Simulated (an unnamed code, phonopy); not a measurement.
# Mo: static energy against volume, fitted and tested on a withheld row

System: Mo, 1 Mo in the cell, space group Im-3m. From the study “Grüneisen parameters and expansion of Mo (Im-3m)”.

Method: DFT PBEsol, scalar-relativistic, plane waves, PAW; PAW set soft_1 (unnamed code). Settings shared by all rows: cutoff 420 eV. The q-mesh is coarse, and the expansion can converge slowly with it.

The table, with one value held back:

| volume (Å³/atom) | static energy (meV/atom) |
| --- | --- |
| 14.874 | 12.81 |
| 15.104 | 3.14 |
| 15.334 | 0.00 |
| 15.564 | 2.92 |
| 15.794 | 11.45 |
| 16.1 | ? |

Q: What static energy should the row at volume = 16.1 Å³/atom hold? Fit a suitable law to the other rows.

**Law.** Energy against volume follows the Birch–Murnaghan form, which is a polynomial in the Eulerian strain: second order (which fixes B′ at 4), a parabola in t = (V/15.564)^(−2/3) − 1. In symbols, E = c0 + c1 t + c2 t², with static energy in meV/atom.

**Fit.** Least squares on 5 rows gives c0 = 2.917, c1 = -588.22 and c2 = 29666.4.

| volume (Å³/atom) | t | computed | fit | computed − fit |
| --- | --- | --- | --- | --- |
| 14.874 | 0.030692 | 12.81 | 12.809 | 0.001 |
| 15.104 | 0.020202 | 3.14 | 3.141 | -0.001 |
| 15.334 | 0.0099747 | 0.00 | 0.001 | -0.001 |
| 15.564 | 0 | 2.92 | 2.917 | 0.003 |
| 15.794 | -0.009732 | 11.45 | 11.451 | -0.001 |

The slope vanishes at t = 0.009914, so the minimum lies at V = 15.564 × (1 + t)^(−3/2) = 15.34 Å³/atom. There B = V d²E/dV² = (4/9)(1 + t)² (d²E/dt²) / V = 281 GPa.

**Prediction.** At volume = 16.1 Å³/atom, t = -0.02232, so the law predicts 30.825 meV/atom. The computed value is 30.84 meV/atom, 0.015 above the prediction. The row lies beyond the fitted rows, so this is an extrapolation. The miss is 8.9 times the rms residual of the fit, 0.002.

Measured cost of this study's runs, whether or not they are used above (unnamed code, PBEsol, Mo, 1 atom, cutoff 420 eV), all on 8 threads of Arm Neoverse V2, shared host:

| run | k-mesh | q-mesh | runs | wall time |
| --- | --- | --- | --- | --- |
| SCF | 8×8×8 | – | 1 | 0.81 s |
| cell relaxation | 18×18×18 | – | 1 | 1.8 s |
| cell relaxation | 20×20×20 | – | 1 | 1.8 s |
| DFPT phonons | 20×20×20 | 4×4×4 | 6 | 58 to 65 s each |
| SCF | 20×20×20 | – | 5 | 0.49 to 1 s each |

[Hosts, paths, dates, database ids (printed as entryN), source tags and the programs' standing remarks are cut or masked in the printed files.]

[A step with changed settings may run another functional than the one named; its input shows which.]
